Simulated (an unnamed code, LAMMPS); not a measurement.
## Amorphous polyisobutylene (as short chains C22H46) at 640 K (136 atoms) in motion

How do the atoms of amorphous polyisobutylene (as short chains C22H46) at 640 K (136 atoms) move, and what local order do they keep?

Main program and level: unnamed code; Kohn-Sham DFT, revPBE+D4, PAW (set soft_2), plane waves.

## (1) The structure

The cell holds 136 atoms: 44 C and 92 H. Its edges and angles: a = 11.429 Å, b = 11.429 Å, c = 11.429 Å, α = 90.0°, β = 90.0°, γ = 90.0°. 2 polyisobutylene chains of 5 units with methyl end groups placed at random, at 0.691 g/cm³; overlaps pushed apart, then 20 ps at 800 K with MMFF94 bonds, angles, torsions, charges and radii (Halgren, J. Comput. Chem. 17, 490 (1996)) in harmonic and 12-6 forms. Snapshot after 30 ps at 640 K and fixed volume.

Limits known from the start: The network of contacts between molecules at the start is that of the classical potential that made the cell. The density was typed from a rule of thumb and may lie off the real one at this temperature. Only the Γ point is sampled, in a cell whose shortest periodic width is 11 Å.

## (2) The classical run that made the cell

A classical potential supplies the starting structure, since it reaches far longer times than DFT.

This step: classical MD, MMFF94 bonds, angles, torsions, charges and radii (Halgren, J. Comput. Chem. 17, 490 (1996)) in harmonic and 12-6 forms; charges of ions scaled by 0.8 (LAMMPS 22 Jul 2025 - Update 4).

Input file in.lmp:

```
# amorphous polyisobutylene
units real
atom_style full
boundary p p p
bond_style harmonic
angle_style harmonic
dihedral_style opls
improper_style harmonic
special_bonds lj 0 0 0.5 coul 0 0 0.75
read_data data.lmp
neigh_modify delay 0 every 1 check yes one 4000
comm_modify cutoff 12.0
timestep 0.5
thermo_style custom step time temp pe press density
thermo_modify norm yes
# push overlapping molecules apart
pair_style soft 2.6
pair_coeff * * 0.0
variable a equal ramp(1,60)
fix ad all adapt 1 pair soft a * * v_a
velocity all create 800 501249 mom yes dist gaussian
fix lim all nve/limit 0.03
fix lan all langevin 800 800 50 501250 zero yes
thermo 1000
run 3000 post no
unfix ad
pair_style lj/cut 9.0
pair_modify mix arithmetic tail yes
pair_coeff 1 1 0.0678 3.3680   # C
pair_coeff 2 2 0.0216 2.5400   # H
thermo 100
minimize 1e-5 1e-3 300 3000
reset_timestep 0
velocity all create 800 501251 mom yes dist gaussian
# [... 13 lines left out ...]
compute msd all msd com yes
thermo 7500
fix md all nvt temp 640 640 100
run 30000 post no
print "== T640: mean square displacement over the hold $(c_msd[4]:%.2f) A^2"
unfix md
uncompute msd
write_dump all custom T640.dump id type xs ys zs modify sort id
```

The run is started by

```bash
$ lmp -in in.lmp -log none -nocite
```

Numbers of over 12 decimals in the logs are rounded to 6 here.

The program printed:

```text
LAMMPS (22 Jul 2025 - Update 4)
Reading data file ...
  orthogonal box = (0 0 0) to (11.42893 11.42893 11.42893)
  136 atoms
  orthogonal box = (0 0 0) to (11.42893 11.42893 11.42893)
  134 bonds
  264 angles
  378 dihedrals
   Step          Time           Temp          PotEng         Press         Density
         0   0              800            1.1320597     -18036.503      0.69099956
      1000   500            591.4117       3.5053079     -3707.4411      0.69099956
      2000   1000           611.5618       3.7252285      4864.2722      0.69099956
      3000   1500           573.69738      3.6856725      9768.086       0.69099956
   Step          Time           Temp          PotEng         Press         Density
      3000   1500           573.69738      2.7507749     -27982.286      0.69099956
      3100   1550           573.69738      0.75931674     5217.1972      0.69099956
[... 12 lines left out ...]
      2000   1000           617.58894      2.4156948     -1285.2536      0.69099956
   Step          Time           Temp          PotEng         Press         Density
      2000   1000           617.58894      2.4156948     -1285.2536      0.69099956
[... 5 lines left out ...]
   Step          Time           Temp          PotEng         Press         Density
[... 4 lines left out ...]
   Step          Time           Temp          PotEng         Press         Density
[... 2 lines left out ...]
     52500   51500          595.01047      2.7229144      6290.6816      0.69099956
     60000   59000          646.96857      2.5503692     -8449.1608      0.69099956
     67500   66500          654.41058      2.5555538      536.51369      0.69099956
     72000   71000          632.48306      2.6100714      9440.8597      0.69099956
== T640: mean square displacement over the hold 17.01 A^2
```

The input also reads data.lmp (atoms, bonds and types; not printed here).

## (3) Single point at the start

A single point comes first, to see the forces before anything moves.

Input file input.yaml:

```yaml
crystal:
  lattice:
    - [11.42893, 0.0, 0.0]
    - [0.0, 11.42893, 0.0]
    - [0.0, 0.0, 11.42893]
  atoms:
    - { symbol: C, position: [0.36452, 0.44446, 0.33948] }
    - { symbol: C, position: [0.44479, 0.4921, 0.4259] }
    - { symbol: C, position: [0.53484, 0.42252, 0.4904] }
    - { symbol: C, position: [0.46217, 0.3485, 0.57176] }
    - { symbol: C, position: [0.60303, 0.51333, 0.55987] }
    - { symbol: C, position: [0.60533, 0.34172, 0.40565] }
    - { symbol: C, position: [0.70312, 0.37239, 0.30508] }
    - { symbol: C, position: [0.71547, 0.26239, 0.24748] }
    - { symbol: C, position: [0.65745, 0.45767, 0.21686] }
    - { symbol: C, position: [0.81855, 0.41769, 0.36644] }
    - { symbol: C, position: [0.94182, 0.38056, 0.34401] }
    - { symbol: C, position: [0.97382, 0.25056, 0.36668] }
    - { symbol: C, position: [0.96577, 0.41236, 0.22103] }
    - { symbol: C, position: [0.02228, 0.45897, 0.41886] }
    - { symbol: C, position: [0.04459, 0.44585, 0.55086] }
    - { symbol: C, position: [0.95067, 0.41554, 0.63506] }
    - { symbol: C, position: [0.12218, 0.32986, 0.55099] }
    - { symbol: C, position: [0.12746, 0.54608, 0.59711] }
    - { symbol: C, position: [0.07614, 0.67077, 0.63409] }
    - { symbol: C, position: [0.97685, 0.73376, 0.56053] }
    - { symbol: C, position: [0.16877, 0.76016, 0.62727] }
    - { symbol: C, position: [0.04529, 0.67046, 0.76675] }
    - { symbol: H, position: [0.3236, 0.36376, 0.37229] }
    - { symbol: H, position: [0.3968, 0.42696, 0.24952] }
    - { symbol: H, position: [0.28965, 0.50185, 0.32227] }
    - { symbol: H, position: [0.38937, 0.52493, 0.49605] }
    - { symbol: H, position: [0.48822, 0.56271, 0.3693] }
    - { symbol: H, position: [0.47133, 0.25969, 0.53896] }
    - { symbol: H, position: [0.37511, 0.35737, 0.58595] }
    - { symbol: H, position: [0.51211, 0.34286, 0.64923] }
    - { symbol: H, position: [0.54961, 0.56695, 0.61788] }
    - { symbol: H, position: [0.67706, 0.48138, 0.61387] }
    [... 98 atom lines left out ...]
    - { symbol: H, position: [0.58502, 0.10406, 0.52937] }
    - { symbol: H, position: [0.50791, 0.06028, 0.6428] }
    - { symbol: H, position: [0.6133, 0.1666, 0.65017] }
    - { symbol: H, position: [0.63699, 0.82056, 0.53752] }
    - { symbol: H, position: [0.75694, 0.87883, 0.48375] }
    - { symbol: H, position: [0.61368, 0.95491, 0.44951] }
kpoints:
  mp_grid: { grid: [1, 1, 1] }
hamiltonian:
  xc: revpbe
  dispersion: d4
scf:
  occupations: { method: gaussian, width: 0.05 }
output:
  forces: true
  stress: true
```

The run is started by

```bash
$ dft run input.yaml --threads 4 --pin off --max-ram 8192MiB --backend cpu --events-out ev --progress --plain --runs-dir out
```

The program printed:

```text
Engine: dft, aarch64-unknown-linux-gnu
Pseudopotentials: kind: paw
Pseudopotential: C, paw, valence charge 4, recommended cutoff 420 eV (normal), C.paw
Pseudopotential: H, paw, valence charge 1, recommended cutoff 420 eV (normal), H.paw
[... 5 lines on functional and potentials left out ...]
Crystal: 136 atoms, lattice volume = 1492.852 Å³
Basis set: ecut = 420 eV, 29039 PW (Γ), exchange–correlation on 160×160×160 points (8 copies of the dense FFT grid, shifted against one another)
Bands: 270, of which v1, the nominal top of the filled ones, is band 134 counted from 1 (133 counted from 0)
Symmetry: 1 space group operations
Space group: P1 (ITA 1), of the structure as read, at distance tolerance 1.1e-4 Å
k-points: 1
[... 6 lines on functional and potentials left out ...]
Initial density: superposition of atomic densities (neutral atoms: chi_scale 0, normalization atom), corrected by the library's trained network
Initial wavefunctions: pseudopotential atomic-orbital guess
Functional: x = revpbe(κ = 1.245, μ = 0.219515), c = pbe(β = 0.066725)
SCF iter   1: F=—  HF=-12577.303542 eV  |F-HF|=—  |Δ(HF+E_count)|=         —  Δρ=5.95e-3  dr2=4.77e-1  ethr=1.77e-3  ⟨swp⟩=6.0  Hψ=1282  notcnv=0  defer=48
preconditioner: auto → Resta (q_TF=auto, 2.049 Å⁻¹)  ε∞=2.1  [insulator: Δε(μ)=5.238 eV  Ē_g=15.308 eV  σ=0.050 eV  W_gap=1.00  n_scr=202 (ndim 8)  ℏωp=15.7 eV  f_vac=0.347  D(μ)=0.00/eV (n_scr^D=0)  ε∞_Penn≈2.1]
SCF iter   2: F=—  HF=-12577.288308 eV  |F-HF|=—  |Δ(HF+E_count)|=   1.52e-2  Δρ=2.35e-3  dr2=1.01e-1  ethr=1.78e-4  ⟨swp⟩=3.0  Hψ=451  notcnv=0  defer=130
SCF iter   3: F=—  HF=-12577.317998 eV  |F-HF|=—  |Δ(HF+E_count)|=   2.97e-2  Δρ=8.53e-4  dr2=1.45e-2  ethr=3.75e-5  ⟨swp⟩=3.0  Hψ=268  notcnv=0  defer=15
automatic band count: iteration 3 solves 155 bands in place of 270: the levels show a gap, and the empty bands left out lie too high to hold charge; the band table lists the bands solved (type scf.n_extra_bands for more)
SCF iter   4: F=—  HF=-12577.321537 eV  |F-HF|=—  |Δ(HF+E_count)|=   3.54e-3  Δρ=2.20e-4  dr2=1.08e-3  ethr=5.41e-6  ⟨swp⟩=3.0  Hψ=241  notcnv=0  defer=15
SCF iter   5: F=—  HF=-12577.319898 eV  |F-HF|=—  |Δ(HF+E_count)|=   1.64e-3  Δρ=9.31e-5  dr2=1.78e-4  ethr=4.03e-7  ⟨swp⟩=2.0  Hψ=280  notcnv=0  defer=15
SCF iter   6: F=—  HF=-12577.319587 eV  |F-HF|=—  |Δ(HF+E_count)|=   3.11e-4  Δρ=2.26e-5  dr2=1.08e-5  ethr=6.64e-8  ⟨swp⟩=2.0  Hψ=280  notcnv=0  defer=15
SCF iter   7: F=—  HF=-12577.319540 eV  |F-HF|=—  |Δ(HF+E_count)|=   4.67e-5  Δρ=6.53e-6  dr2=1.05e-6  ethr=4.02e-9  ⟨swp⟩=2.0  Hψ=291  notcnv=0  defer=15
SCF iter   8: F=—  HF=-12577.319533 eV  |F-HF|=—  |Δ(HF+E_count)|=   6.92e-6  Δρ=3.22e-6  dr2=2.06e-7  ethr=3.91e-10  ⟨swp⟩=2.0  Hψ=277  notcnv=0  defer=15
SCF iter   9: F=-12577.319533 eV  HF=-12577.319533 eV  |F-HF|=3.49e-8  |Δ(HF+E_count)|=   3.85e-7  Δρ=7.18e-7  dr2=1.27e-8  ethr=3.73e-11  ⟨swp⟩=4.0  Hψ=540  notcnv=0
SCF 1 converged in 9 iterations: F = -12577.319533 eV  dr2 = 1.27e-8
  greatest PAW one-centre occupation: 0.683 electrons in one spin orbital (limit 2), on the C atom at site 7 (counted from 0), in its partial waves of l = 0
SCF converged after 9 iterations
Free energy (F): -12577.319533 eV
Harris-Foulkes:  -12577.319533 eV  (|F-HF|=3.49e-8)
Internal energy: -12577.319533 eV  (E = F + TS)
E sigma→0 (E₀):  -12577.319533 eV
Fermi energy:    0.087369 eV
--- Per-component energies (eV) ---
  E_band       = -2078.561630
  E_kinetic    = 5363.283314
  E_local      = -23241.368010  (includes V_loc(G=0)·N_el)
  E_nonlocal   = 1331.809247
  E_hartree    = 9278.720923
  E_xc         = -2989.127073
  E_vxc        = -3735.242943  (∫ρ·V_xc dr)
  E_paw        = -4463.154274  (= ΣΔE_a)
  E_vpaw       = -354.351520  (= ΣTr[D̂ρ^β])
  E_aug_tail   = -0.129542  (compensation charges beyond the density's cutoff)
  E_ewald      = 2158.480217
  E_disp       = -15.320966  (pairwise vdW)
  E_core_change = -0.513370  (= ΣΔE_core)
  E_smearing   = -0.000000  (= −TS)
  E_closure    = -0.000000  (closes the sum)
  Σ components = -12577.319533   (vs F -12577.319533, Δ=0.00e0)
--- Forces (eV/Å), atoms counted from 1 ---
  atom   1  C     -1.87677906    -2.14663545    -1.64364615
  atom   2  C      0.90814024     3.07164955    -1.36344387
  atom   3  C     -0.74847408     0.12522019    -1.11118865
  atom   4  C      3.64107002    -2.73035815    -0.71970927
  atom   5  C      0.93091756    -0.90604167     0.46233708
  atom   6  C      1.71553833    -0.52174151     0.80696343
  atom   7  C     -1.63739468     1.71337614     2.62890569
  atom   8  C      0.76627057    -1.64724403    -1.88172340
  atom   9  C      0.31865093    -0.23576309    -1.61497950
  atom  10  C     -1.81722239     1.54204612    -0.56299701
  atom  11  C      0.29919274    -0.90571295     0.97166234
  atom  12  C      2.52592722    -1.05478191    -3.09889086
  atom  13  C      2.81005804    -5.40807937    -1.43933909
  atom  14  C     -0.57585240     1.17715742     0.74858949
[...]
atom 135  H     -1.09634241     0.86388283    -0.06878463
  atom 136  H      0.66692691    -0.93525223     0.37849285
  max |Σ_I F_I| component: 4.30e-5 eV/Å
--- Stress (GPa, compression-positive) ---
        2.891688       0.704570      -0.159875
        0.704570       3.211286      -0.645130
       -0.159875      -0.645129       2.678296
  P = ⅓ Tr σ = 2.9271 GPa (29.271 kbar)
```

Run time: 7.9 s. Hardware: 4 threads of Arm Neoverse V2, shared host; peak memory 1.5 GiB; 30 s of CPU time.

Numbers from this run:

- free energy: -12577.3195 eV
- free energy per atom: -92.4803 eV/atom
- SCF cycles: 9
- pressure: 2.927 GPa
- r.m.s. force component: 1.196 eV/Å
- longest force: 6.262 eV/Å
- Fermi energy: 0.08737 eV

The r.m.s. force component of 1.2 eV/Å and the pressure of 2.9 GPa set the starting point.

Length of the force by element:

```csv
element,coordination,atoms,mean length of the force (eV/Å),spread,least,most
C,all,44,2.58,1.14,0.558,6.26
H,all,92,1.39,0.769,0.311,4.41
```

[end of part 1 of 2]

[Logs are printed without paths, hosts, clocks, repeated set-up lines and the standing remarks that a program may print on its own settings, such as how far it seeks lower states.]

[Hosts, paths, dates, database ids (printed as entryN), source tags and the programs' standing remarks are cut or masked in the printed files.]

[The MMFF94 radii named for the starting cell were scaled by 0.96; in molecules described by MMFF94, hydrogen bound to N, O or S took a small fixed 12-6 site in their place.]
